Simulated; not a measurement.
# TiS2: what the settings do to the optical spectrum

Settings are changed, step by step, from a base run on TiS2.

Program: an electronic-structure code. Level of theory: DFT, PBE, plane-wave PAW, default files, scalar-relativistic, independent-particle optical response without local fields. Results are calculated unless marked as measured.

## Step 1: Starting point

The cell holds 3 atoms: 1 Ti and 2 S. Its edges and angles: a = 3.426 Å, b = 3.426 Å, c = 29.406 Å, α = 90.0°, β = 90.0°, γ = 120.0°. It derives from TiS2. One layer cut from layered TiS2. Vacuum lies along c. The height across the vacuum is the one that the program set for its solve, not the one typed.

## Step 2: Relaxation

Spectra hang on bond lengths, so the cell is first brought to its minimum.

This step: DFT, PBE, plane-wave PAW, default files, scalar-relativistic, relaxation.

Contents of input.yaml:

```yaml
crystal:
  lattice:
    - [3.42574169, 0.0, 0.0]
    - [-1.71287085, 2.96677933, 0.0]
    - [0.0, 0.0, 18.80316428]
  atoms:
    - { symbol: Ti, position: [0.0, 0.0, 0.50009234] }
    - { symbol: S, position: [0.66666667, 0.33333333, 0.5745397] }
    - { symbol: S, position: [0.33333333, 0.66666667, 0.4254603] }
  periodic: [true, true, false]
kpoints:
  mp_grid: { grid: [9, 9, 1] }
scf:
  occupations: { method: fermi_dirac, width: 0.05 }
hamiltonian:
  xc: pbe
  pseudopotentials: { kind: paw }
output:
  forces: true
  stress: true
relax:
  f_tol: 0.02
  max_steps: 50
  cell: {}
```

Launch:

```console
dft run input.yaml --threads 4 --pin off --max-ram 8192MiB --backend cpu --events-out ev --progress --plain --runs-dir out
```

Numbers of over 12 decimals in the logs are rounded to 6 here.

Log:

```text
[...]
F+E_penalty+E_count = -4307.69148934 eV   max|allowed force component| = 6.453e-3 eV/Å   (the final SCF, on the basis selected at the relaxed cell)
  cell:  # Å, volume = 296.6202 Å³
    - [3.412830, 2.875871039910776e-9, 0]
    - [-1.706415, 2.955597, 0]
    - [0, 0, 29.406329]
  atoms:
    - { symbol: Ti, position: [0, 0, 0.319742] }
    - { symbol: S, position: [0.666667, 0.333333, 0.368065] }
    - { symbol: S, position: [0.333333, 0.666667, 0.271391] }
[key lines of the parts left out:]
SCF converged after 6 iterations
Free energy (F): -4307.691489 eV
Fermi energy:    -5.785681 eV
P = ½ c Tr σ = -0.0321 N/m
```

Wall time 6.3 s (4 threads of Arm Neoverse V2, shared host); peak memory 0.49 GiB.

With the open boundary the program solves in a cell lengthened to 29.4 Å along the normal; volumes below are of that cell.

Step by step:

```csv
step,energy less that of the first step (eV),largest force component (eV/Å),volume (Å³)
1,0.0000,0.1747,298.87
2,-0.0028,0.0646,296.24
3,-0.0031,0.0064,296.62
4*,-0.0031,0.0065,296.62
```

Relaxation steps marked * repeat the geometry before them on a plane-wave basis chosen anew for their cell, so energy and pressure can jump there.

The run keeps the 6 symmetry operations that it works with, so distortions that break them were not tested.

```csv
cell as run,before,after,change
a (Å),3.426,3.413,-0.4 %
b (Å),3.426,3.413,-0.4 %
```

The atoms that moved most (Å, along periodic axes as changes of fractional coordinates times the final cell, across vacuum about the mean position):

```csv
atom,dx,dy,dz,length
S2,0.000,0.000,0.020,0.020
S3,0.000,0.000,-0.019,0.019
```

Final coordinates:

```cif
data_structure
_symmetry_space_group_name_H-M 'P 1'
_symmetry_Int_Tables_number 1
_cell_length_a 3.4128
_cell_length_b 3.4128
_cell_length_c 29.4063
_cell_angle_alpha 90.000
_cell_angle_beta 90.000
_cell_angle_gamma 120.000
_cell_volume 296.62
loop_
_atom_site_label
_atom_site_type_symbol
_atom_site_fract_x
_atom_site_fract_y
_atom_site_fract_z
_atom_site_occupancy
Ti1 Ti 0.00000 0.00000 0.31974 1
S2 S 0.66667 0.33333 0.36806 1
S3 S 0.33333 0.66667 0.27139 1
```

The relaxation ends with a largest force component of 0.0065 eV/Å.

## Step 3: Spectrum

With the density converged, the vertical transitions are summed over the zone.

This step: DFT, PBE, plane-wave PAW, default files, scalar-relativistic, independent-particle optical response without local fields.

Contents of input.yaml:

```yaml
crystal:
  lattice:
    - [3.4128299469, 2.9e-09, 0.0]
    - [-1.7064149759, 2.9555974314, 0.0]
    - [0.0, 0.0, 17.84]
  atoms:
    - { symbol: Ti, position: [0.0, 0.0, 0.5000224944] }
    - { symbol: S, position: [0.6666666667, 0.3333333333, 0.5796752095] }
    - { symbol: S, position: [0.3333333333, 0.6666666667, 0.4203247905] }
kpoints:
  mp_grid: { grid: [12, 12, 1] }
scf:
  occupations: { method: fermi_dirac, width: 0.1 }
hamiltonian:
  xc: pbe
  pseudopotentials: { kind: paw }
output:
  optics:
    e_range: [0, 10]
    de: 0.05
    sigma: 0.1
    drude_damping: 0.1
    nscf_kmesh: { grid: [21, 21, 1] }
    bands: { spectra_wanted_up_to: 10 }
```

Log:

```text
[...]
Crystal: 3 atoms, lattice volume = 179.951 Å³
Basis set: ecut = 420 eV, 3551 PW (Γ)
Bands: 16, of which v1, the nominal top of the filled ones, is band 12 counted from 1 (11 counted from 0)
[...]
k-points: 19 of 144 (time reversal used)
[...]
SCF 1 converged in 11 iterations: F = -4307.698555 eV  dr2 = 4.52e-13
[...]
SCF converged after 11 iterations
Free energy (F): -4307.698555 eV
[...]
Fermi energy:    -1.544266 eV
[...]
(head of the table of spectra)
# intraband_term = drude
# n_periodic_directions = 2
# eps1_interband_at_0(xx yy zz xy xz yz) = 15.345110 15.345110 3.439937 0.000000 0.000000 0.000000
# eps1_interband_at_0_completed(xx yy zz) = 15.360607 15.360607 3.455782
# k_sum = mesh_cells
# eps2_relative_error = 0.0006
# drude_weight_relative_error = 0.0088
# eps1_interband_at_0_relative_error = 0.0037
# f_sum_interband_n_eff(xx yy zz) = 16.595099 16.595099 16.693006
# f_sum_interband_n_eff_momentum_only(xx yy zz) = 17.871566 17.871566 18.064129
# fermi_ev = -1.550530
# fermi_mp_grid = 21 21 1
# fermi_mp_shift = 0 0 0
# occupation_method = fermi_dirac
# smearing_width_ev = 1e-1
# drude_damping_ev = 1e-1
# drude_plasma_energy_squared_ev2(xx yy zz xy xz yz) = 0.937835 0.937835 0.000000 0.000000 0.000000 0.000000
# drude_plasma_energy_ev(xx yy zz) = 0.968419 0.968419 0.000000
# f_sum_intraband_n_eff(xx yy zz) = 0.122396 0.122396 0.000000
# f_sum_n_eff(xx yy zz) = 16.717495 16.717495 16.693006 of n_electrons = 24.000000
```

The job ended after 26 s (4 threads; peak memory 1.5 GiB; 1.7 min of CPU time).

Numbers from this step:

| Property | Result |
| --- | --- |
| strongest absorbance peak | 1.599 eV |
| peak absorbance | 18.34 % |
| bands summed | 39 |
| spectra valid up to | 15.58 eV |
| program's estimate of the k-sum error in Im epsilon | 0.06 % |
| electrons in the f-sum | 16.72 |

The absorbance of the free sheet, E ∥ x or y has structure finer than the step of the table below, so its rows give means over 0.25 eV, whole bins alone (the curve runs from 0.3 to 10 eV). Peaks (eV: height): 1.600: 18.3, 3.850: 16.7, 6.700: 6.01, 7.900: 7.89.

Absorbance of the free sheet, E ∥ x or y against photon energy; means over each step:

```csv
photon energy (eV),"absorbance of the free sheet, E ∥ x or y (%)"
0.50,1.29
0.75,2.35
1.00,3.59
1.25,5.15
1.50,13.6
1.75,12.3
2.00,6.04
2.25,3.99
2.50,2.97
2.75,3.43
3.00,6.03
3.25,6.60
3.50,7.41
3.75,12.7
4.00,14.9
4.25,13.6
4.50,12.4
4.75,12.2
5.00,12.1
5.25,9.96
5.50,8.93
5.75,8.21
6.00,5.77
6.25,4.14
6.50,4.65
6.75,4.71
7.00,2.39
7.25,2.05
7.50,2.34
7.75,5.24
8.00,6.90
8.25,4.95
8.50,5.43
8.75,5.54
9.00,9.54
9.25,9.95
9.50,10.1
9.75,11.3
```

## Step 4: Open boundary along the normal

Images of the sheet along the normal can still act on each other, so their distance or their coupling is changed.

Edit input.yaml of step 3 so:

```diff
@@ -9,2 +9,3 @@
     - { symbol: S, position: [0.3333333333, 0.6666666667, 0.4203247905] }
+  periodic: [true, true, false]
 kpoints:
```

Log:

```text
[...]
Crystal: 3 atoms, lattice volume = 297.420 Å³
Basis set: ecut = 420 eV, 5835 PW (Γ)
Bands: 16, of which v1, the nominal top of the filled ones, is band 12 counted from 1 (11 counted from 0)
[...]
k-points: 19 of 144
[...]
SCF 1 converged in 10 iterations: F = -4307.698561 eV  dr2 = 7.99e-13
[...]
SCF converged after 10 iterations
Free energy (F): -4307.698561 eV
[...]
Fermi energy:    -5.881541 eV
[...]
(head of the table of spectra)
# intraband_term = drude
# n_periodic_directions = 2
[...]
# eps1_interband_at_0_completed(xx yy zz) = 9.688115 9.688115 2.485862
# k_sum = mesh_cells
# eps2_relative_error = 0.0006
# drude_weight_relative_error = 0.0090
# eps1_interband_at_0_relative_error = 0.0037
# f_sum_interband_n_eff(xx yy zz) = 16.667427 16.667427 16.776782
# f_sum_interband_n_eff_momentum_only(xx yy zz) = 17.991104 17.991104 18.200510
# fermi_ev = -5.887792
# fermi_mp_grid = 21 21 1
# fermi_mp_shift = 0 0 0
# occupation_method = fermi_dirac
# smearing_width_ev = 1e-1
# drude_damping_ev = 1e-1
[...]
# drude_plasma_energy_ev(xx yy zz) = 0.753271 0.753271 0.000000
# f_sum_intraband_n_eff(xx yy zz) = 0.122393 0.122393 0.000000
# f_sum_n_eff(xx yy zz) = 16.789820 16.789820 16.776782 of n_electrons = 24.000000
```

It took 39 s on 4 threads; peak memory 1.6 GiB; 2.5 min of CPU time.

Read-outs, printed or worked out from the files:

```
bands summed           : 47
spectra valid up to    : 16.13 eV
electrons in the f-sum : 16.79
```

The absorbance of the free sheet has structure finer than the step of the table below, so its rows give means over 0.25 eV, whole bins alone (the curve runs from 0.3 to 10 eV). Peaks (eV: height): base run 1.600: 18.3, 3.850: 16.7, 6.700: 6.01, 7.900: 7.89; open boundary along the normal 1.600: 18.3, 3.850: 16.7, 6.700: 5.97, 7.900: 8.03.

The runs together. Table of absorbance of the free sheet by photon energy; means over each step:

```csv
photon energy (eV),base run (%),open boundary along the normal (%)
0.50,1.29,1.29
0.75,2.35,2.35
1.00,3.59,3.59
1.25,5.15,5.15
1.50,13.6,13.6
1.75,12.3,12.3
2.00,6.04,6.04
2.25,3.99,3.99
2.50,2.97,2.97
2.75,3.43,3.43
3.00,6.03,6.03
3.25,6.60,6.60
3.50,7.41,7.41
3.75,12.7,12.7
4.00,14.9,14.9
4.25,13.6,13.6
4.50,12.4,12.4
4.75,12.2,12.2
5.00,12.1,12.1
5.25,9.96,9.95
5.50,8.93,8.93
5.75,8.21,8.22
6.00,5.77,5.79
6.25,4.14,4.14
6.50,4.65,4.62
6.75,4.71,4.66
7.00,2.39,2.33
7.25,2.05,2.01
7.50,2.34,2.47
7.75,5.24,5.49
8.00,6.90,6.95
8.25,4.95,4.79
8.50,5.43,5.17
8.75,5.54,5.46
9.00,9.54,9.81
9.25,9.95,9.77
9.50,10.1,10.4
9.75,11.3,10.7
```

The strongest peak stays at 1.60 eV, at 1.5 times the base run's time.

## Step 5: Functional PBEsol

Another local or semilocal functional on the same cell shows how much of the result is the choice of functional.

This step: DFT, PBEsol, plane-wave PAW, default files, scalar-relativistic, independent-particle optical response without local fields.

Edit input.yaml of step 4 so:

```diff
@@ -9,3 +9,2 @@
     - { symbol: S, position: [0.3333333333, 0.6666666667, 0.4203247905] }
-  periodic: [true, true, false]
 kpoints:
@@ -15,3 +14,3 @@
 hamiltonian:
-  xc: pbe
+  xc: pbesol
   pseudopotentials: { kind: paw }
```

Log:

```text
[...]
Crystal: 3 atoms, lattice volume = 179.951 Å³
Basis set: ecut = 420 eV, 3551 PW (Γ)
Bands: 16, of which v1, the nominal top of the filled ones, is band 12 counted from 1 (11 counted from 0)
[...]
k-points: 19 of 144 (time reversal used)
[...]
SCF 1 converged in 12 iterations: F = -4247.664989 eV  dr2 = 5.81e-13
[...]
SCF converged after 12 iterations
Free energy (F): -4247.664989 eV
[...]
Fermi energy:    -1.596014 eV
[...]
(head of the table of spectra)
# intraband_term = drude
# n_periodic_directions = 2
[...]
# eps1_interband_at_0_completed(xx yy zz) = 16.447204 16.447204 3.481835
# k_sum = mesh_cells
# eps2_relative_error = 0.0006
# drude_weight_relative_error = 0.0076
# eps1_interband_at_0_relative_error = 0.0037
# f_sum_interband_n_eff(xx yy zz) = 16.596020 16.596020 16.714727
# f_sum_interband_n_eff_momentum_only(xx yy zz) = 17.886259 17.886259 18.110858
# fermi_ev = -1.598734
# fermi_mp_grid = 21 21 1
# fermi_mp_shift = 0 0 0
# occupation_method = fermi_dirac
# smearing_width_ev = 1e-1
# drude_damping_ev = 1e-1
[...]
# drude_plasma_energy_ev(xx yy zz) = 1.052491 1.052491 0.000000
# f_sum_intraband_n_eff(xx yy zz) = 0.144570 0.144570 0.000000
# f_sum_n_eff(xx yy zz) = 16.740590 16.740590 16.714727 of n_electrons = 24.000000
```

Wall time 26 s (4 threads); peak memory 1.5 GiB.

This step gave:

```
strongest absorbance peak : 1.566 eV
peak absorbance           : 18.54 %
bands summed              : 39
spectra valid up to       : 15.62 eV
electrons in the f-sum    : 16.74
```

The absorbance of the free sheet has structure finer than the step of the table below, so its rows give means over 0.25 eV, whole bins alone (the curve runs from 0.3 to 10 eV). Peaks (eV: height): base run 1.600: 18.3, 3.850: 16.7, 6.700: 6.01, 7.900: 7.89; functional PBEsol 1.550: 18.4, 3.900: 16.5, 6.750: 5.96, 7.950: 9.84.

The runs together. The absorbance of the free sheet by photon energy; means over each step:

```csv
photon energy (eV),base run (%),functional PBEsol (%)
0.50,1.29,1.36
0.75,2.35,2.35
1.00,3.59,3.73
1.25,5.15,5.67
1.50,13.6,15.1
1.75,12.3,11.2
2.00,6.04,5.73
2.25,3.99,3.88
2.50,2.97,2.95
2.75,3.43,3.59
3.00,6.03,6.25
3.25,6.60,6.81
3.50,7.41,7.40
3.75,12.7,12.2
4.00,14.9,14.9
4.25,13.6,13.5
4.50,12.4,12.3
4.75,12.2,12.1
5.00,12.1,12.0
5.25,9.96,10.1
5.50,8.93,9.12
5.75,8.21,8.44
6.00,5.77,6.18
6.25,4.14,4.21
6.50,4.65,4.54
6.75,4.71,5.09
7.00,2.39,2.56
7.25,2.05,2.11
7.50,2.34,2.27
7.75,5.24,4.66
8.00,6.90,8.63
8.25,4.95,5.31
8.50,5.43,5.78
8.75,5.54,6.91
9.00,9.54,10.4
9.25,9.95,10.2
9.50,10.1,10.5
9.75,11.3,11.6
```

The strongest peak goes from 1.60 to 1.57 eV, at about the same cost.

## Step 6: A changed input

In this try the input is made faulty on purpose, to show what that does.

This step: DFT, PBE, plane-wave PAW, default files, scalar-relativistic, independent-particle optical response without local fields.

Edit input.yaml of step 5 so:

```diff
@@ -13,4 +13,5 @@
   occupations: { method: fermi_dirac, width: 0.1 }
+  max_iter: 60
 hamiltonian:
-  xc: pbesol
+  xc: pbe
   pseudopotentials: { kind: paw }
@@ -18,3 +19,3 @@
   optics:
-    e_range: [0, 10]
+    e_range: [10, 10]
     de: 0.05
```

Log:

```text
Error: invalid value for `output.optics.e_range`: [10, 10] eV must be finite with min < max
```

Elapsed: 0.06 s, on 4 threads; peak memory 0.075 GiB.

The run ended with an error.

The program's message: “Error: invalid value for `output.optics.e_range`: [10, 10] eV must be finite with min < max”

The change that led to it: output.optics.e_range = [10, 10].

The base run's input doesn't have this fault.

[end of part 1 of 2]

[Logs are printed without paths, hosts, clocks, repeated set-up lines and the standing remarks that a program may print on its own settings, such as how far it seeks lower states.]

[Hosts, paths, dates, database ids (printed as entryN), source tags and the programs' standing remarks are cut or masked in the printed files.]
